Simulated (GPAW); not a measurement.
# P (P2/m): the P K absorption edge, part 3 of 3

Aim: the dependence of the P K near-edge features of P (P2/m) on volume.

GPAW 26.7.0; X-ray absorption from dipole matrix elements to empty bands, plane-wave PAW LDA.

So far. Step 4 (Spectrum with XCH, P atom 1): The total-energy difference is 2147.31 eV. One term is added: -15.84 eV, since the hole is spin-paired here and a spin-polarised one costs that much less in the free atom (computed apart). The photon energy is then 2131.47 eV. The functional leaves an error in such absolute values: in the free atom LDA prices this hole 8.5 eV below PBE (computed apart), and PBE is itself good to a few eV. Step 6 (Spectrum with XCH, P atom 1): The scaled spectrum changes by 10 % r.m.s.

This is not the structure that P takes at ambient pressure and room temperature (space group No. 64); it is a model or a phase of other conditions.

## Step 7: Reference energy of the supercell

Level of this step: plane-wave PAW DFT, LDA, self-consistent field (GPAW).

The cell and mesh change for the next run, so it gets a reference energy of its own.

The cell differs from the one that the last finished run ended in (a 5.317 → 5.482 Å, b 5.323 → 5.487 Å, c 5.335 → 5.500 Å).

The input, scf.py:

```python
import numpy as np
from ase import Atoms
from ase.parallel import parprint, paropen
from gpaw import GPAW, PW, FermiDirac, Mixer, MixerDif, setup_paths
from gpaw.test import gen
setup_paths.insert(0, '.')
gen('P', name='nch1s', xcname='LDA', corehole=(1, 0, 0), write_xml=True)
from gpaw.mpi import world
world.barrier()

atoms = Atoms('P10',
    cell=[[-4.89740509, 2.46268063, 0],
     [-2.46921815, 0, 4.90047991],
     [2.44870255, 4.92536125, 0]],
    scaled_positions=[[0.70022984, 0.74942536, 0.14988508],
     [0.90022984, 0.74942536, 0.54988508],
     [0.30022984, 0.74942536, 0.34988508],
     [0.10022984, 0.74942536, 0.94988508],
     [0.50022984, 0.74942536, 0.74988508],
     [0.49977016, 0.25057464, 0.25011492],
     [0.69977016, 0.25057464, 0.65011492],
     [0.09977016, 0.25057464, 0.45011492],
     [0.89977016, 0.25057464, 0.05011492],
     [0.29977016, 0.25057464, 0.85011492]],
    pbc=True)
atoms.calc = calc = GPAW(legacy_gpaw=True, mode=PW(430), xc='LDA', setups={0: 'nch1s'},
    kpts={'size': (3, 4, 3), 'gamma': True}, occupations=FermiDirac(0.1),
    charge=0, mixer=Mixer(0.1, 5, 50), maxiter=150,
    convergence={'density': 0.0001}, txt='scf.txt')
energy = atoms.get_potential_energy() + calc.get_reference_energy()
ef = calc.get_fermi_level()
out = dict(energy=energy, fermi=ef, forces=atoms.get_forces().tolist())
parprint(f'all-electron energy {energy:.4f} eV, Fermi level {ef:.4f} eV')
ev = np.array([[calc.get_eigenvalues(k, s) for k in range(len(calc.get_ibz_k_points()))] for s in range(calc.get_number_of_spins())])
out['homo'], out['lumo'], out['counts'] = ev[ev < ef].max(), ev[ev > ef].min(), sorted(set((ev < ef).sum((0, 2)).tolist()))
out['filled'] = (ev[:, 0] < ef).sum(1).tolist()
import json
with paropen('out.json', 'w') as f:
    json.dump(out, f)
```

Run with:

```console
> OMP_NUM_THREADS=1 mpirun -n 2 gpaw python scf.py
```

Numbers of over 12 decimals in the logs are rounded to 6 here.

The log of the run:

```text
Input parameters:
  convergence: {density: 0.0001}
  kpts: {gamma: True,
         size: (3, 4, 3)}
  maxiter: 150
  mixer: {backend: pulay,
          beta: 0.1,
          method: separate,
          nmaxold: 5,
          weight: 50}
  mode: {ecut: 430.0,
         name: pw}
  occupations: {fixmagmom: False,
                name: fermi-dirac,
                width: 0.1}
  setups: {0: nch1s}

Initialize ...

[...]
--------------------------------
3s(2) :    -0.515028     1.126397
*s    :     0.484972
3p(3) :    -0.205646     1.006802
*p    :     0.794354
*d    :     0.000000
--------------------------------

Diagonalizing with gridspacing h=0.050

state   all-electron     PAW
-------------------------------
3s:      -0.515028    -0.515337
3p:      -0.205646    -0.205904
*d:                    0.038554
*f:                    0.072541
-------------------------------
all-electron energy -92786.0073 eV, Fermi level 9.4050 eV
[key lines of the parts left out:]
Converged after 11 iterations.
Dipole moment: (0.000000, 0.000000, -0.000000) |e|*Ang
Free energy:    -60.032875
Fermi level: 9.40502
```

It took 17 s on 2 MPI ranks of Arm Neoverse V2, shared host; peak memory 0.23 GiB.

Reference energy: -92786.007 eV with the cores included.

## Step 8: Spectrum with XCH, P atom 1

Shorter bonds are expected to push antibonding states and scattering resonances up, and longer ones down; the cell is scaled to test that.

Changed against the first core-hole run: volume scale from 1 to 1.03.

The input, xas.py:

```python
import numpy as np
from ase import Atoms
from ase.parallel import parprint, paropen
from gpaw import GPAW, PW, FermiDirac, Mixer, MixerDif, setup_paths
from gpaw.test import gen
setup_paths.insert(0, '.')
gen('P', name='fch1s', xcname='LDA', corehole=(1, 0, 1), write_xml=True)
from gpaw.mpi import world
world.barrier()

atoms = Atoms('P10',
    cell=[[-4.89740509, 2.46268063, 0],
     [-2.46921815, 0, 4.90047991],
     [2.44870255, 4.92536125, 0]],
    scaled_positions=[[0.70022984, 0.74942536, 0.14988508],
     [0.90022984, 0.74942536, 0.54988508],
     [0.30022984, 0.74942536, 0.34988508],
     [0.10022984, 0.74942536, 0.94988508],
     [0.50022984, 0.74942536, 0.74988508],
     [0.49977016, 0.25057464, 0.25011492],
     [0.69977016, 0.25057464, 0.65011492],
     [0.09977016, 0.25057464, 0.45011492],
     [0.89977016, 0.25057464, 0.05011492],
     [0.29977016, 0.25057464, 0.85011492]],
    pbc=True)
atoms.calc = calc = GPAW(legacy_gpaw=True, mode=PW(430), xc='LDA', setups={0: 'fch1s'},
    kpts={'size': (3, 4, 3), 'gamma': True}, occupations=FermiDirac(0.1),
    charge=-1, mixer=Mixer(0.1, 5, 50), maxiter=150,
    convergence={'density': 0.0001}, txt='scf.txt')
energy = atoms.get_potential_energy() + calc.get_reference_energy()
ef = calc.get_fermi_level()
out = dict(energy=energy, fermi=ef, forces=atoms.get_forces().tolist())
parprint(f'all-electron energy {energy:.4f} eV, Fermi level {ef:.4f} eV')
ev = np.array([[calc.get_eigenvalues(k, s) for k in range(len(calc.get_ibz_k_points()))] for s in range(calc.get_number_of_spins())])
out['homo'], out['lumo'], out['counts'] = ev[ev < ef].max(), ev[ev > ef].min(), sorted(set((ev < ef).sum((0, 2)).tolist()))
out['filled'] = (ev[:, 0] < ef).sum(1).tolist()

from ase.units import Ha
from gpaw.xas import dipole_matrix_elements
nb = int(calc.get_number_of_electrons() / 2) + 91
top, nb = nb, nb + 8 + nb // 12
nscf = calc.fixed_density(kpts={'size': (4, 4, 4), 'gamma': True}, nbands=nb,
    convergence={'bands': top, 'eigenstates': 1e-5}, maxiter=60, txt='nscf.txt')
cell = atoms.cell.array
ops = [cell.T @ U.T @ np.linalg.inv(cell.T) for U in nscf.wfs.kd.symmetry.op_scc]
E = np.arange(-6, 34, 0.1)
fwhm = np.interp(E, [4, 25], [0.9, 3.5])
Y, X, zero, highest = 0, 0, 1e9, 1e9
for spin in range(nscf.get_number_of_spins()):
    wfs = nscf.wfs
    A = dipole_matrix_elements(wfs.setups[0])
    eps = np.zeros((wfs.kd.nibzkpts, nb))
    d = np.zeros((3, A.shape[1], wfs.kd.nibzkpts, nb), complex)
    for kpt in wfs.kpt_u:
        if kpt.s == spin and 0 in kpt.P_ani:
            eps[kpt.k] = kpt.eps_n * Ha
            d[:, :, kpt.k] = (kpt.weight * wfs.nspins / 2) ** 0.5 * np.inner(A, kpt.P_ani[0])
    world.sum(eps)
    world.sum(d)
    T = np.einsum('amkn,bmkn->abkn', d, d.conj()).real
    T = sum(np.einsum('ai,ijkn,bj->abkn', R, T, R) for R in ops) / len(ops)
    empty = eps > ef
    zero, highest = min(zero, eps[empty].min()), min(highest, eps[:, top - 1].min())
    lines = [(eps, T, empty)] if spin == 0 else lines + [(eps, T, empty)]
for eps, T, empty in lines:
    f = np.einsum('aakn->akn', T).reshape(3, -1)
    x = eps.ravel() - zero
    w = np.interp(x, E, fwhm) / 2.35482
    g = np.exp(-0.5 * ((E[:, None] - x) / w) ** 2) / (w * (2 * np.pi) ** 0.5)
    Y = Y + (f * empty.ravel()) @ g.T
    X = X + (f * ~empty.ravel()) @ g.T
out.update(E=E.round(2).tolist(), xas=Y.tolist(), xes=X.tolist(), zero=zero, valid=highest - zero, nk=len(eps), nb=nb)
for i in range(0, len(E), 10):
    parprint(f'{E[i]:7.2f}', *(f'{v:10.3e}' for v in Y[:, i]))
import json
with paropen('out.json', 'w') as f:
    json.dump(out, f)
```

Run with:

```console
> OMP_NUM_THREADS=1 mpirun -n 2 gpaw python xas.py
```

The log of the run:

```text
Input parameters:
  charge: -1
  convergence: {density: 0.0001}
  kpts: {gamma: True,
         size: (3, 4, 3)}
  maxiter: 150
  mixer: {backend: pulay,
          beta: 0.1,
          method: separate,
          nmaxold: 5,
          weight: 50}
  mode: {ecut: 430.0,
         name: pw}
  occupations: {fixmagmom: False,
                name: fermi-dirac,
                width: 0.1}
  setups: {0: fch1s}

Initialize ...

[...]
*p    :     0.374316
*d    :     0.000000
--------------------------------

Diagonalizing with gridspacing h=0.050

state   all-electron     PAW
-------------------------------
3s:      -0.984498    -0.984928
3p:      -0.625684    -0.626173
*d:                   -0.152187
*f:                   -0.017358
-------------------------------
all-electron energy -90638.7509 eV, Fermi level 9.3667 eV
[...]
32.00  1.905e-06  1.990e-06  1.951e-06
  33.00  2.133e-06  2.257e-06  2.215e-06
[key lines of the parts left out:]
Converged after 15 iterations.
Dipole moment: (0.112518, 0.087141, -0.156114) |e|*Ang
Free energy:    -70.329609
Fermi level: 9.36672
```

It took 2.2 min on 2 MPI ranks; peak memory 0.41 GiB.

```tsv
E (eV)	first run	this run
-2.0	0.00	0.00
-1.0	0.01	0.01
0.0	0.79	0.83
1.0	1.41	1.47
2.0	1.24	1.28
3.0	1.73	1.77
4.0	1.81	1.89
5.0	1.45	1.43
6.0	1.75	1.75
7.0	1.32	1.23
8.0	0.98	0.89
9.0	0.65	0.54
10.0	0.47	0.43
11.0	0.48	0.49
12.0	0.58	0.59
13.0	0.68	0.70
14.0	0.75	0.76
15.0	0.79	0.79
16.0	0.76	0.74
17.0	0.70	0.70
18.0	0.72	0.75
19.0	0.78	0.80
20.0	0.79	0.79
21.0	0.76	0.76
22.0	0.73	0.72
23.0	0.67	0.65
24.0	0.59	0.57
25.0	0.53	0.52
26.0	0.51	0.52
```

The scaled spectrum changes by 5 % r.m.s. The highest intensity below 16 eV goes from 4.3 eV (1.87) to 4.1 eV (1.90).

The photon energy of the zero moves by -0.06 eV.

## Step 9: Reference energy of the supercell

The cell and mesh change for the next run, so it gets a reference energy of its own.

The cell differs from the one that the last finished run ended in (a 5.482 → 5.534 Å, b 5.487 → 5.540 Å, c 5.500 → 5.553 Å).

scf.py, as its differences from that of step 7:

```diff
@@ -11,5 +11,5 @@
 atoms = Atoms('P10',
-    cell=[[-4.89740509, 2.46268063, 0],
-     [-2.46921815, 0, 4.90047991],
-     [2.44870255, 4.92536125, 0]],
+    cell=[[-4.94449841, 2.4863617, 0],
+     [-2.49296209, 0, 4.9476028],
+     [2.47224921, 4.9727234, 0]],
     scaled_positions=[[0.70022984, 0.74942536, 0.14988508],
@@ -26,3 +26,3 @@
 atoms.calc = calc = GPAW(legacy_gpaw=True, mode=PW(430), xc='LDA', setups={0: 'nch1s'},
-    kpts={'size': (3, 4, 3), 'gamma': True}, occupations=FermiDirac(0.1),
+    kpts={'size': (3, 3, 3), 'gamma': True}, occupations=FermiDirac(0.1),
     charge=0, mixer=Mixer(0.1, 5, 50), maxiter=150,
```

Run with:

```console
> OMP_NUM_THREADS=1 mpirun -n 2 gpaw python scf.py
```

The log of the run:

```text
Input parameters:
  convergence: {density: 0.0001}
  kpts: {gamma: True,
         size: (3, 3, 3)}
  maxiter: 150
  mixer: {backend: pulay,
          beta: 0.1,
          method: separate,
          nmaxold: 5,
          weight: 50}
  mode: {ecut: 430.0,
         name: pw}
  occupations: {fixmagmom: False,
                name: fermi-dirac,
                width: 0.1}
  setups: {0: nch1s}

Initialize ...

[...]
--------------------------------
3s(2) :    -0.515028     1.126397
*s    :     0.484972
3p(3) :    -0.205646     1.006802
*p    :     0.794354
*d    :     0.000000
--------------------------------

Diagonalizing with gridspacing h=0.050

state   all-electron     PAW
-------------------------------
3s:      -0.515028    -0.515337
3p:      -0.205646    -0.205904
*d:                    0.038554
*f:                    0.072541
-------------------------------
all-electron energy -92785.6776 eV, Fermi level 8.9738 eV
[key lines of the parts left out:]
Converged after 11 iterations.
Dipole moment: (0.000000, 0.000000, -0.000000) |e|*Ang
Free energy:    -59.719635
Fermi level: 8.97382
```

Elapsed: 13 s, on 2 MPI ranks; peak memory 0.22 GiB.

Reference energy: -92785.678 eV with the cores included.

## Step 10: Spectrum with XCH, P atom 1

Shorter bonds are expected to push antibonding states and scattering resonances up, and longer ones down; the cell is scaled to test that.

Changed against the first core-hole run: volume scale from 1 to 1.06; the field's mesh follows (3×4×3 to 3×3×3).

xas.py, as its differences from that of step 8:

```diff
@@ -11,5 +11,5 @@
 atoms = Atoms('P10',
-    cell=[[-4.89740509, 2.46268063, 0],
-     [-2.46921815, 0, 4.90047991],
-     [2.44870255, 4.92536125, 0]],
+    cell=[[-4.94449841, 2.4863617, 0],
+     [-2.49296209, 0, 4.9476028],
+     [2.47224921, 4.9727234, 0]],
     scaled_positions=[[0.70022984, 0.74942536, 0.14988508],
@@ -26,3 +26,3 @@
 atoms.calc = calc = GPAW(legacy_gpaw=True, mode=PW(430), xc='LDA', setups={0: 'fch1s'},
-    kpts={'size': (3, 4, 3), 'gamma': True}, occupations=FermiDirac(0.1),
+    kpts={'size': (3, 3, 3), 'gamma': True}, occupations=FermiDirac(0.1),
     charge=-1, mixer=Mixer(0.1, 5, 50), maxiter=150,
@@ -39,3 +39,3 @@
 from gpaw.xas import dipole_matrix_elements
-nb = int(calc.get_number_of_electrons() / 2) + 91
+nb = int(calc.get_number_of_electrons() / 2) + 93
 top, nb = nb, nb + 8 + nb // 12
```

Run with:

```console
> OMP_NUM_THREADS=1 mpirun -n 2 gpaw python xas.py
```

The log of the run:

```text
Input parameters:
  charge: -1
  convergence: {density: 0.0001}
  kpts: {gamma: True,
         size: (3, 3, 3)}
  maxiter: 150
  mixer: {backend: pulay,
          beta: 0.1,
          method: separate,
          nmaxold: 5,
          weight: 50}
  mode: {ecut: 430.0,
         name: pw}
  occupations: {fixmagmom: False,
                name: fermi-dirac,
                width: 0.1}
  setups: {0: fch1s}

Initialize ...

[...]
*p    :     0.374316
*d    :     0.000000
--------------------------------

Diagonalizing with gridspacing h=0.050

state   all-electron     PAW
-------------------------------
3s:      -0.984498    -0.984928
3p:      -0.625684    -0.626173
*d:                   -0.152187
*f:                   -0.017358
-------------------------------
all-electron energy -90638.5080 eV, Fermi level 8.9153 eV
[...]
32.00  2.080e-06  2.198e-06  2.152e-06
  33.00  2.359e-06  2.519e-06  2.444e-06
[key lines of the parts left out:]
Converged after 15 iterations.
Dipole moment: (0.138744, 0.094120, -0.173070) |e|*Ang
Free energy:    -70.097790
Fermi level: 8.91530
```

Wall time 2.4 min (2 MPI ranks); peak memory 0.41 GiB.

```tsv
E (eV)	first run	this run
-2.0	0.00	0.00
-1.0	0.01	0.01
0.0	0.79	0.82
1.0	1.41	1.54
2.0	1.24	1.33
3.0	1.73	1.80
4.0	1.81	1.94
5.0	1.45	1.46
6.0	1.75	1.73
7.0	1.32	1.16
8.0	0.98	0.80
9.0	0.65	0.46
10.0	0.47	0.42
11.0	0.48	0.50
12.0	0.58	0.61
13.0	0.68	0.71
14.0	0.75	0.77
15.0	0.79	0.78
16.0	0.76	0.73
17.0	0.70	0.70
18.0	0.72	0.77
19.0	0.78	0.80
20.0	0.79	0.79
21.0	0.76	0.76
22.0	0.73	0.71
23.0	0.67	0.64
24.0	0.59	0.55
25.0	0.53	0.51
26.0	0.51	0.54
```

The scaled spectrum changes by 9 % r.m.s. The highest intensity below 16 eV goes from 4.3 eV (1.87) to 4.0 eV (1.94).

The photon energy of the zero moves by -0.14 eV.

## Step 11: The volumes side by side

```tsv
volume	nearest distance (Å)	shift of the zero (eV)	maximum 1 (eV above own zero)	maximum 2 (eV above own zero)	maximum 3 (eV above own zero)	maximum 4 (eV above own zero)
0.94	2.371	+0.11	1.0	4.6	6.4	20.3
1	2.421	+0.00	0.9	4.3	6.1	19.6
1.03	2.445	-0.06	0.8	4.1	5.9	19.3
1.06	2.468	-0.14	0.8	4.0	5.8	19.1
```

The curves, each shifted by its zero's change so that they share one photon-energy axis, counted from the zero at V × 1:

```tsv
E (eV)	V × 0.94	V × 1	V × 1.03	V × 1.06
-2.0	0.00	0.00	0.00	0.00
-1.0	0.00	0.01	0.01	0.02
0.0	0.59	0.79	0.91	1.05
1.0	1.26	1.41	1.46	1.49
2.0	1.20	1.24	1.30	1.39
3.0	1.48	1.73	1.77	1.80
4.0	1.62	1.81	1.90	1.92
5.0	1.72	1.45	1.43	1.51
6.0	1.50	1.75	1.74	1.67
7.0	1.58	1.32	1.20	1.10
8.0	1.15	0.98	0.87	0.74
9.0	0.93	0.65	0.53	0.44
10.0	0.62	0.47	0.43	0.43
11.0	0.49	0.48	0.49	0.51
12.0	0.53	0.58	0.60	0.62
13.0	0.64	0.68	0.70	0.72
14.0	0.72	0.75	0.77	0.78
15.0	0.77	0.79	0.79	0.78
16.0	0.79	0.76	0.74	0.72
17.0	0.74	0.70	0.70	0.71
18.0	0.70	0.72	0.75	0.78
19.0	0.73	0.78	0.80	0.80
20.0	0.78	0.79	0.79	0.78
21.0	0.78	0.76	0.76	0.75
22.0	0.74	0.73	0.72	0.70
23.0	0.70	0.67	0.65	0.62
24.0	0.64	0.59	0.57	0.54
25.0	0.58	0.53	0.51	0.51
26.0	0.52	0.51	0.52	0.54
```

## Step 12: Outcome

```
absorber and edge                               : P K, atom 1 of the ground-state input (counted from 1)
surroundings                                    : 3 P at 2.42 Å and 3 P at 2.43 Å (octahedral, site symmetry m)
highest intensity below 16 eV                   : 4.3 eV above the zero, height 1.87
photon energy of the zero, with the added terms : 2131.5 eV (raw 2147.3 eV; LDA puts this hole about 8 eV below PBE, itself good to a few eV)
```

**Reading.** From V × 0.94 to V × 1.06 the nearest distance grows by 0.097 Å and the zero moves by -0.26 eV. Above their own zero, the maxima move from 1.0 to 0.8 eV, from 4.6 to 4.0 eV, from 6.4 to 5.8 eV and from 20.3 to 19.1 eV. The one highest in energy moves most, in the direction that the rule ΔE·R² ≈ constant for scattering resonances gives. The P K edge of atom 1, with 3 P at 2.42 Å and 3 P at 2.43 Å (octahedral, site symmetry m), has its highest intensity of the first 16 eV at 4.3 eV above the zero, near 2136 eV in photon energy (LDA puts this hole about 8 eV below PBE, itself good to a few eV), 1.9 times the mean level of the first 20 eV (Gaussian full width 0.9 eV up to 4 eV, rising linearly to 3.5 eV at 25 eV). At the P K edge of atom 1 polarisation matters most near 5.4 eV, where the curves differ by 0.4 on this scale. The unit cell's mesh shows no gap over 0.35 eV. That is right for a metallic compound; for a small-gap or correlated insulator it would be the fault of the functional or of the assumed magnetic order, and the hole would be screened too well. The holes are only 5.4 Å apart, so the shape is probably not converged with cell size; no larger cell was run here. The mesh is coarse (0.32 Å⁻¹ between points), so small maxima may be mesh ripples. The structure is a computed Materials Project entry and may be a hypothetical form.

[Banner, clock and machine lines of the logs are left out without a mark of their own.]

[Logs are printed without paths, hosts, clocks, repeated set-up lines and the standing remarks that a program may print on its own settings, such as how far it seeks lower states.]

[Hosts, paths, dates, database ids (printed as entryN), source tags and the programs' standing remarks are cut or masked in the printed files.]

[Lists of maxima count a maximum above −3 eV only where it reaches 4 % of the highest in the window and stands out from its surroundings by 2 % of it (1.5 % where it reaches 55 %); shoulders and weaker maxima are passed over, and of the rest the first, up to two pre-edge ones and the few strongest are named.]
